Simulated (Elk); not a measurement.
# Cost against accuracy in the optics of CdTe, part 2 of 2

Aim: to see which settings the spectrum of CdTe depends on, and what each costs. The cell comes from an older database entry, whose edges can differ from later determinations, mostly by under a per cent.

Elk 11.2.3 (patched build); DFT, PBE, all-electron APW+lo, Dirac cores, scalar-relativistic bands, independent-particle optical response without local fields.

So far. Step 8 (Scissors of 1.5 eV): ε∞ goes from 9.74 to 6.97, at about the same cost with the bands' step included (this step alone took 1.4 s, against 1.4 s).

The database entry behind the starting cell differs from later determinations by our own check (an axis about 1.1 % short against later determinations), so it need not match the best structure at ambient conditions.

### Step 9. Scissors of 2 eV

Contents of elk.in:

```
tasks
  121

optcomp
  1 1

xctype
  20

nempty
  12

lorbcnd
  .true.

rgkmax
  7.0

swidth
  0.0055124

wplot
  400 100 0
  0.0 0.51449

scissor
  0.073499

sppath
  './'

avec
  0.000000000000 6.056572229426 6.056572229426
  6.056572229426 0.000000000000 6.056572229426
  6.056572229426 6.056572229426 0.000000000000

atoms
  2
  'Te.in'
  1
  0.750000000000 0.750000000000 0.750000000000   0.000 0.000 0.000
  'Cd.in'
  1
  0.000000000000 0.000000000000 0.000000000000   0.000 0.000 0.000

ngridk
  9 9 9
```

Started as:

```
$ OMP_NUM_THREADS=4 elk
```

Output:

```text
┌─────────────────────────────────┐
│ Elk code version 11.2.3 started │
└─────────────────────────────────┘

Info(readinput): the functional depends on the density's gradient
 muffin-tin radial points multiplied by    2.00000
 (not where nrmtscf is given)

┌────────────────────┐
│ Current task : 121 │
└────────────────────┘
Info(checkmt): changed muffin-tin radius of species 1 (Te) from   2.6000 to   2.5976
Info(checkmt): changed muffin-tin radius of species 2 (Cd) from   2.6000 to   2.5976

Info(findsymcrys): atomic basis shift (lattice) :
  0.2500000000      0.2500000000      0.2500000000
See GEOMETRY.OUT for new atomic positions

Info(dielectric):
 dielectric tensor written to EPSILON_ij.OUT
 optical conductivity written to SIGMA_ij.OUT
 for components
  i = 1, j = 1

┌──────────────────┐
│ Elk code stopped │
└──────────────────┘
```

It took 1.4 s on 4 threads of Arm Neoverse V1, shared host; peak memory 0.03 GiB; 6.1 s of CPU time.

Numbers from this step:

```
electronic dielectric constant ε∞, mean over x, y and z (by symmetry where fewer were run) : 6.456
main peak of Im epsilon, first axis                                                        : 6.360 eV
```

The Im ε has structure finer than the step of the table below, so its rows give means over 0.5 eV, whole bins alone (the curve runs from 0 to 14.0 eV). Peaks (eV: height): base run 0.84: 3.29, 1.75: 4.09, 3.43: 8.82, 4.38: 15.6, 5.11: 11.3; scissors of 2 eV 2.83: 3.36, 3.75: 4.13, 5.42: 8.84, 6.37: 15.6, 7.14: 11.3.

The runs together. Im ε against photon energy; means over each step:

| photon energy (eV) | base run | scissors of 2 eV |
| --- | --- | --- |
| 0.5 | 0.768 | 0.0283 |
| 1.0 | 1.97 | 0.0622 |
| 1.5 | 1.88 | 0.112 |
| 2.0 | 2.93 | 0.221 |
| 2.5 | 6.35 | 0.890 |
| 3.0 | 6.92 | 2.05 |
| 3.5 | 7.76 | 1.94 |
| 4.0 | 8.49 | 2.98 |
| 4.5 | 13.5 | 6.39 |
| 5.0 | 10.3 | 6.95 |
| 5.5 | 8.78 | 7.78 |
| 6.0 | 7.11 | 8.51 |
| 6.5 | 5.80 | 13.5 |
| 7.0 | 4.00 | 10.3 |
| 7.5 | 3.25 | 8.79 |
| 8.0 | 2.24 | 7.12 |
| 8.5 | 1.70 | 5.82 |
| 9.0 | 1.56 | 4.01 |
| 9.5 | 1.32 | 3.26 |
| 10.0 | 1.15 | 2.25 |
| 10.5 | 0.932 | 1.71 |
| 11.0 | 0.983 | 1.57 |
| 11.5 | 0.950 | 1.32 |
| 12.0 | 0.638 | 1.15 |
| 12.5 | 0.715 | 0.937 |
| 13.0 | 0.783 | 0.986 |
| 13.5 | 0.713 | 0.954 |

ε∞ goes from 9.74 to 6.46, at about the same cost with the bands' step included (this step alone took 1.4 s, against 1.4 s).

### Step 10. Scissors of 3 eV

Edit elk.in of step 9 so:

```diff
@@ -26,3 +26,3 @@
 scissor
-  0.073499
+  0.110248
```

Started as:

```
$ OMP_NUM_THREADS=4 elk
```

Output:

```text
┌─────────────────────────────────┐
│ Elk code version 11.2.3 started │
└─────────────────────────────────┘

Info(readinput): the functional depends on the density's gradient
 muffin-tin radial points multiplied by    2.00000
 (not where nrmtscf is given)

┌────────────────────┐
│ Current task : 121 │
└────────────────────┘
Info(checkmt): changed muffin-tin radius of species 1 (Te) from   2.6000 to   2.5976
Info(checkmt): changed muffin-tin radius of species 2 (Cd) from   2.6000 to   2.5976

Info(findsymcrys): atomic basis shift (lattice) :
  0.2500000000      0.2500000000      0.2500000000
See GEOMETRY.OUT for new atomic positions

Info(dielectric):
 dielectric tensor written to EPSILON_ij.OUT
 optical conductivity written to SIGMA_ij.OUT
 for components
  i = 1, j = 1

┌──────────────────┐
│ Elk code stopped │
└──────────────────┘
```

Wall time 1.4 s (4 threads); peak memory 0.03 GiB; 6.1 s of CPU time.

This step gave:

```
electronic dielectric constant ε∞, mean over x, y and z (by symmetry where fewer were run) : 5.677
main peak of Im epsilon, first axis                                                        : 7.359 eV
```

The Im ε has structure finer than the step of the table below, so its rows give means over 0.25 eV, whole bins alone (the curve runs from 0 to 14.0 eV). Peaks (eV: height): base run 0.840: 3.29, 1.750: 4.09, 3.430: 8.82, 4.375: 15.6, 5.110: 11.3; scissors of 3 eV 3.850: 3.40, 4.760: 4.14, 6.440: 8.84, 7.350: 15.7, 8.120: 11.3.

The runs together. Table of Im ε by photon energy; means over each step:

| photon energy (eV) | base run | scissors of 3 eV |
| --- | --- | --- |
| 0.25 | 0.185 | 0.00773 |
| 0.50 | 0.601 | 0.0155 |
| 0.75 | 2.29 | 0.0238 |
| 1.00 | 1.97 | 0.0327 |
| 1.25 | 0.951 | 0.0424 |
| 1.50 | 1.57 | 0.0534 |
| 1.75 | 3.52 | 0.0663 |
| 2.00 | 2.39 | 0.0818 |
| 2.25 | 4.42 | 0.101 |
| 2.50 | 6.70 | 0.127 |
| 2.75 | 6.15 | 0.165 |
| 3.00 | 6.92 | 0.227 |
| 3.25 | 8.12 | 0.352 |
| 3.50 | 7.98 | 0.736 |
| 3.75 | 6.87 | 2.40 |
| 4.00 | 7.57 | 2.06 |
| 4.25 | 13.5 | 1.03 |
| 4.50 | 14.1 | 1.63 |
| 4.75 | 10.1 | 3.58 |
| 5.00 | 10.4 | 2.45 |
| 5.25 | 10.8 | 4.47 |
| 5.50 | 8.92 | 6.74 |
| 5.75 | 6.93 | 6.19 |
| 6.00 | 7.26 | 6.95 |
| 6.25 | 6.60 | 8.16 |
| 6.50 | 5.64 | 8.01 |
| 6.75 | 5.21 | 6.89 |
| 7.00 | 3.84 | 7.60 |
| 7.25 | 3.45 | 13.5 |
| 7.50 | 3.43 | 14.1 |
| 7.75 | 2.50 | 10.1 |
| 8.00 | 2.28 | 10.4 |
| 8.25 | 1.98 | 10.8 |
| 8.50 | 1.70 | 8.93 |
| 8.75 | 1.50 | 6.95 |
| 9.00 | 1.61 | 7.27 |
| 9.25 | 1.51 | 6.62 |
| 9.50 | 1.28 | 5.65 |
| 9.75 | 1.22 | 5.22 |
| 10.00 | 1.22 | 3.85 |
| 10.25 | 0.907 | 3.46 |
| 10.50 | 0.947 | 3.44 |
| 10.75 | 0.981 | 2.51 |
| 11.00 | 0.980 | 2.29 |
| 11.25 | 1.00 | 1.99 |
| 11.50 | 0.984 | 1.71 |
| 11.75 | 0.752 | 1.50 |
| 12.00 | 0.632 | 1.62 |
| 12.25 | 0.605 | 1.52 |
| 12.50 | 0.728 | 1.29 |
| 12.75 | 0.778 | 1.23 |
| 13.00 | 0.788 | 1.22 |
| 13.25 | 0.760 | 0.912 |
| 13.50 | 0.709 | 0.953 |
| 13.75 | 0.660 | 0.987 |

ε∞ goes from 9.74 to 5.68, at about the same cost with the bands' step included (this step alone took 1.4 s, against 1.4 s).

### Step 11. RPA with local fields

The induced potential is part of this response.

This step: DFT, PBE, all-electron APW+lo, Dirac cores, scalar-relativistic bands, RPA, optical limit (Elk 11.2.3 (patched build)).

Edit elk.in of step 10 so:

```diff
@@ -1,3 +1,9 @@
 tasks
-  121
+  320
+
+fxctype
+  1
+
+gmaxrf
+  2.0
 
@@ -25,5 +31,2 @@
 
-scissor
-  0.110248
-
 sppath
```

Started as:

```
$ OMP_NUM_THREADS=4 elk
```

Output:

```text
┌─────────────────────────────────┐
│ Elk code version 11.2.3 started │
└─────────────────────────────────┘

Info(readinput): the functional depends on the density's gradient
 muffin-tin radial points multiplied by    2.00000
 (not where nrmtscf is given)

┌────────────────────┐
│ Current task : 320 │
└────────────────────┘
Info(checkmt): changed muffin-tin radius of species 1 (Te) from   2.6000 to   2.5976
Info(checkmt): changed muffin-tin radius of species 2 (Cd) from   2.6000 to   2.5976

Info(findsymcrys): atomic basis shift (lattice) :
  0.2500000000      0.2500000000      0.2500000000
See GEOMETRY.OUT for new atomic positions

Info(tddftlr):
 Dielectric tensor written to EPSILON_TDDFT_ij.OUT
 Inverse written to EPSINV_TDDFT_ij.OUT
 Macroscopic part written to EPSM_TDDFT_ij.OUT
 for components
  i = 1, j = 1

 Faraday angle parameters Δδ and Δβ written to FARADAY.OUT
 MOKE Kerr angle written to KERR_TDDFT.OUT
 Magnetic linear dichroism (MLD) spectrum written to MLD.OUT

 Note that the q-vector is zero and therefore the head of the
 tensor is a 3 × 3 matrix and the wings are 3 × ngrf matrices

┌──────────────────┐
│ Elk code stopped │
└──────────────────┘
```

Elapsed: 4.4 min, on 4 threads; peak memory 0.12 GiB; 16 min of CPU time.

Numbers from this step:

| Quantity | Value |
| --- | --- |
| electronic dielectric constant ε∞, mean over x, y and z (by symmetry where fewer were run) | 8.787 |

The runs together. The Im ε by photon energy; read off at these points:

| photon energy (eV) | base run | RPA with local fields |
| --- | --- | --- |
| 0.000 | 0 | - |
| 0.250 | 0.178 | 0.173 |
| 0.500 | 0.556 | 0.547 |
| 0.750 | 2.32 | 2.30 |
| 1.000 | 1.84 | 1.83 |
| 1.250 | 0.904 | 0.867 |
| 1.500 | 1.44 | 1.36 |
| 1.750 | 4.09 | 3.94 |
| 2.000 | 2.20 | 2.06 |
| 2.250 | 4.30 | 3.90 |
| 2.500 | 6.55 | 6.05 |
| 2.625 | 6.98 | 6.43 |
| 2.750 | 5.88 | 5.39 |
| 3.000 | 6.88 | 6.09 |
| 3.250 | 8.03 | 7.12 |
| 3.430 | 8.82 | 7.80 |
| 3.500 | 8.22 | 7.38 |
| 3.750 | 7.03 | 6.10 |
| 4.000 | 7.10 | 5.56 |
| 4.250 | 13.6 | 10.0 |
| 4.375 | 15.6 | 12.3 |
| 4.410 | 15.3 | 12.3 |
| 4.500 | 14.3 | 11.8 |
| 4.750 | 9.74 | 7.95 |
| 5.000 | 10.3 | 7.92 |
| 5.110 | 11.3 | 8.93 |
| 5.250 | 10.7 | 8.93 |
| 5.500 | 9.20 | 8.04 |
| 5.750 | 6.84 | 5.30 |
| 6.000 | 7.33 | 5.51 |
| 6.250 | 6.66 | 5.55 |
| 6.500 | 5.52 | 4.80 |
| 6.750 | 5.27 | 4.89 |
| 7.000 | 3.72 | 3.68 |
| 7.250 | 3.37 | 3.03 |
| 7.500 | 3.49 | 3.55 |
| 7.750 | 2.39 | 2.59 |
| 8.000 | 2.29 | 2.42 |
| 8.250 | 2.00 | 2.08 |
| 8.500 | 1.70 | 1.77 |
| 8.750 | 1.44 | 1.40 |
| 9.000 | 1.65 | 1.53 |
| 9.250 | 1.55 | 1.46 |
| 9.500 | 1.25 | 1.28 |
| 9.750 | 1.19 | 1.21 |
| 10.000 | 1.26 | 1.36 |
| 10.250 | 0.885 | 0.918 |
| 10.500 | 0.964 | 0.909 |
| 10.750 | 0.966 | 0.856 |
| 11.000 | 0.977 | 0.976 |
| 11.250 | 1.01 | 0.943 |
| 11.500 | 1.00 | 1.11 |
| 11.750 | 0.748 | 0.929 |
| 12.000 | 0.635 | 0.765 |
| 12.250 | 0.591 | 0.602 |
| 12.500 | 0.733 | 0.687 |
| 12.750 | 0.776 | 0.718 |
| 13.000 | 0.788 | 0.781 |
| 13.250 | 0.766 | 0.767 |
| 13.500 | 0.705 | 0.690 |
| 13.750 | 0.655 | 0.639 |

ε∞ goes from 9.74 to 8.79, at 14 times the base run's time with the bands' step included (this step alone took 4.4 min, against 1.4 s).

### Step 12. RPA with local fields with scissors of 0.5 eV

Edit elk.in of step 11 so:

```diff
@@ -31,2 +31,5 @@
 
+scissor
+  0.018375
+
 sppath
```

Started as:

```
$ OMP_NUM_THREADS=4 elk
```

Output:

```text
┌─────────────────────────────────┐
│ Elk code version 11.2.3 started │
└─────────────────────────────────┘

Info(readinput): the functional depends on the density's gradient
 muffin-tin radial points multiplied by    2.00000
 (not where nrmtscf is given)

┌────────────────────┐
│ Current task : 320 │
└────────────────────┘
Info(checkmt): changed muffin-tin radius of species 1 (Te) from   2.6000 to   2.5976
Info(checkmt): changed muffin-tin radius of species 2 (Cd) from   2.6000 to   2.5976

Info(findsymcrys): atomic basis shift (lattice) :
  0.2500000000      0.2500000000      0.2500000000
See GEOMETRY.OUT for new atomic positions

Info(tddftlr):
 Dielectric tensor written to EPSILON_TDDFT_ij.OUT
 Inverse written to EPSINV_TDDFT_ij.OUT
 Macroscopic part written to EPSM_TDDFT_ij.OUT
 for components
  i = 1, j = 1

 Faraday angle parameters Δδ and Δβ written to FARADAY.OUT
 MOKE Kerr angle written to KERR_TDDFT.OUT
 Magnetic linear dichroism (MLD) spectrum written to MLD.OUT

 Note that the q-vector is zero and therefore the head of the
 tensor is a 3 × 3 matrix and the wings are 3 × ngrf matrices

┌──────────────────┐
│ Elk code stopped │
└──────────────────┘
```

Wall time 4.4 min (4 threads); peak memory 0.09 GiB.

Read-outs, printed or worked out from the files:

```
electronic dielectric constant ε∞, mean over x, y and z (by symmetry where fewer were run) : 7.651
main peak of Im epsilon, first axis                                                        : 4.896 eV
```

The runs together. The Im ε by photon energy; read off at these points:

| photon energy (eV) | base run | RPA with local fields with scissors of 0.5 eV |
| --- | --- | --- |
| 0.00 | 0 | - |
| 0.50 | 0.556 | 0.131 |
| 1.00 | 1.84 | 0.610 |
| 1.50 | 1.44 | 1.86 |
| 1.75 | 4.09 | 0.897 |
| 2.00 | 2.20 | 1.39 |
| 2.50 | 6.55 | 2.09 |
| 2.62 | 6.97 | 2.37 |
| 3.00 | 6.88 | 6.07 |
| 3.43 | 8.82 | 5.91 |
| 3.50 | 8.22 | 6.12 |
| 4.00 | 7.10 | 7.40 |
| 4.38 | 15.6 | 5.61 |
| 4.50 | 14.3 | 5.58 |
| 4.90 | 9.56 | 12.3 |
| 5.00 | 10.3 | 11.8 |
| 5.11 | 11.3 | 10.3 |
| 5.50 | 9.20 | 7.96 |
| 6.00 | 7.33 | 8.08 |
| 6.50 | 5.52 | 5.54 |
| 7.00 | 3.72 | 4.83 |
| 7.50 | 3.49 | 3.72 |
| 8.00 | 2.29 | 3.58 |
| 8.50 | 1.70 | 2.45 |
| 9.00 | 1.65 | 1.79 |
| 9.50 | 1.25 | 1.55 |
| 10.00 | 1.26 | 1.29 |
| 10.50 | 0.964 | 1.38 |
| 11.00 | 0.977 | 0.918 |
| 11.50 | 1.00 | 0.986 |
| 12.00 | 0.635 | 1.12 |
| 12.50 | 0.733 | 0.774 |
| 13.00 | 0.788 | 0.693 |
| 13.50 | 0.705 | 0.789 |

ε∞ goes from 9.74 to 7.65, at 14 times the base run's time with the bands' step included (this step alone took 4.4 min, against 1.4 s). Kernel and scissors change together here, so their effects are mixed.

### Step 13. RPA with local fields with scissors of 1 eV

Edit elk.in of step 12 so:

```diff
@@ -32,3 +32,3 @@
 scissor
-  0.018375
+  0.036749
```

Started as:

```
$ OMP_NUM_THREADS=4 elk
```

Output:

```text
┌─────────────────────────────────┐
│ Elk code version 11.2.3 started │
└─────────────────────────────────┘

Info(readinput): the functional depends on the density's gradient
 muffin-tin radial points multiplied by    2.00000
 (not where nrmtscf is given)

┌────────────────────┐
│ Current task : 320 │
└────────────────────┘
Info(checkmt): changed muffin-tin radius of species 1 (Te) from   2.6000 to   2.5976
Info(checkmt): changed muffin-tin radius of species 2 (Cd) from   2.6000 to   2.5976

Info(findsymcrys): atomic basis shift (lattice) :
  0.2500000000      0.2500000000      0.2500000000
See GEOMETRY.OUT for new atomic positions

Info(tddftlr):
 Dielectric tensor written to EPSILON_TDDFT_ij.OUT
 Inverse written to EPSINV_TDDFT_ij.OUT
 Macroscopic part written to EPSM_TDDFT_ij.OUT
 for components
  i = 1, j = 1

 Faraday angle parameters Δδ and Δβ written to FARADAY.OUT
 MOKE Kerr angle written to KERR_TDDFT.OUT
 Magnetic linear dichroism (MLD) spectrum written to MLD.OUT

 Note that the q-vector is zero and therefore the head of the
 tensor is a 3 × 3 matrix and the wings are 3 × ngrf matrices

┌──────────────────┐
│ Elk code stopped │
└──────────────────┘
```

The job ended after 4.3 min (4 threads; peak memory 0.09 GiB).

This step gave:

```
electronic dielectric constant ε∞, mean over x, y and z (by symmetry where fewer were run) : 6.891
main peak of Im epsilon, first axis                                                        : 5.396 eV
```

The runs together. Table of Im ε by photon energy; read off at these points:

| photon energy (eV) | base run | RPA with local fields with scissors of 1 eV |
| --- | --- | --- |
| 0.00 | 0 | - |
| 0.50 | 0.556 | 0.0627 |
| 1.00 | 1.84 | 0.169 |
| 1.50 | 1.44 | 0.635 |
| 1.75 | 4.09 | 2.37 |
| 2.00 | 2.20 | 1.88 |
| 2.50 | 6.55 | 1.41 |
| 2.62 | 6.97 | 2.46 |
| 3.00 | 6.88 | 2.10 |
| 3.43 | 8.82 | 6.30 |
| 3.50 | 8.22 | 6.07 |
| 4.00 | 7.10 | 6.14 |
| 4.38 | 15.6 | 7.62 |
| 4.50 | 14.3 | 7.41 |
| 5.00 | 10.3 | 5.59 |
| 5.11 | 11.3 | 7.24 |
| 5.39 | 10.1 | 12.4 |
| 5.50 | 9.20 | 11.9 |
| 6.00 | 7.33 | 7.99 |
| 6.50 | 5.52 | 8.12 |
| 7.00 | 3.72 | 5.56 |
| 7.50 | 3.49 | 4.86 |
| 8.00 | 2.29 | 3.75 |
| 8.50 | 1.70 | 3.62 |
| 9.00 | 1.65 | 2.47 |
| 9.50 | 1.25 | 1.80 |
| 10.00 | 1.26 | 1.56 |
| 10.50 | 0.964 | 1.31 |
| 11.00 | 0.977 | 1.39 |
| 11.50 | 1.00 | 0.927 |
| 12.00 | 0.635 | 0.996 |
| 12.50 | 0.733 | 1.13 |
| 13.00 | 0.788 | 0.782 |
| 13.50 | 0.705 | 0.699 |

ε∞ goes from 9.74 to 6.89, at 14 times the base run's time with the bands' step included (this step alone took 4.3 min, against 1.4 s). Kernel and scissors change together here, so their effects are mixed.

### Step 14. Cost and result

Times include the step that made the bands; memory is that of the last step alone.

Times are for 4 threads of Arm Neoverse V1, shared host. The series side by side:

| no. | run | electronic dielectric constant ε∞, mean over x, y and z (by symmetry where fewer were run) | time | memory (GiB) |
| --- | --- | --- | --- | --- |
| 1 | independent particles | 9.742 | 20 s | 0.03 |
| 2 | scissors of 0.25 eV | 9.037 | 20 s | 0.03 |
| 3 | scissors of 0.5 eV | 8.477 | 20 s | 0.03 |
| 4 | scissors of 0.75 eV | 8.013 | 20 s | 0.03 |
| 5 | scissors of 1 eV | 7.618 | 20 s | 0.03 |
| 6 | scissors of 1.5 eV | 6.970 | 20 s | 0.03 |
| 7 | scissors of 2 eV | 6.456 | 20 s | 0.03 |
| 8 | scissors of 3 eV | 5.677 | 20 s | 0.03 |
| 9 | RPA with local fields | 8.787 | 4.7 min | 0.12 |
| 10 | RPA with local fields with scissors of 0.5 eV | 7.651 | 4.7 min | 0.09 |
| 11 | RPA with local fields with scissors of 1 eV | 6.891 | 4.6 min | 0.09 |

### Step 15. Results

```yaml
electronic_dielectric_constant_eps_infinity_mean_over_x_y_and_z_by_symmetry_where_fewer_were_run_independent_particles: 9.74
```

What this shows: ε∞ moves most in “scissors of 3 eV” (-42 %), “scissors of 2 eV” (-34 %) and “RPA with local fields with scissors of 1 eV” (-29 %). On the mesh the gap is 0.85 eV and the least direct gap 0.85 eV. Across the runs of step 14 the electronic dielectric constant ε∞, mean over x, y and z (by symmetry where fewer were run) runs from 5.68 (scissors of 3 eV) to 9.74 (independent particles), while the wall time spans a factor of 14. In the base spectrum excitons and phonon-assisted transitions are missing, and so are local fields; PBE gaps are as a rule too small, which pulls the onset down and ε∞ up. Spin-orbit coupling is left out although heavy atoms are present. In the base run the sum runs over mesh points 0.19 Å⁻¹ apart with no interpolation, so peaks are partly noise of the mesh; over so small a direct gap single mesh points weigh heavily, so ε∞, n and their changes from run to run can be far off.

[Machine, clock and banner lines and Python warnings are left out of the logs.]

[Logs are printed without paths, hosts, clocks, repeated set-up lines and the standing remarks that a program may print on its own settings, such as how far it seeks lower states.]

[Hosts, paths, dates, database ids (printed as entryN), source tags and the programs' standing remarks are cut or masked in the printed files.]
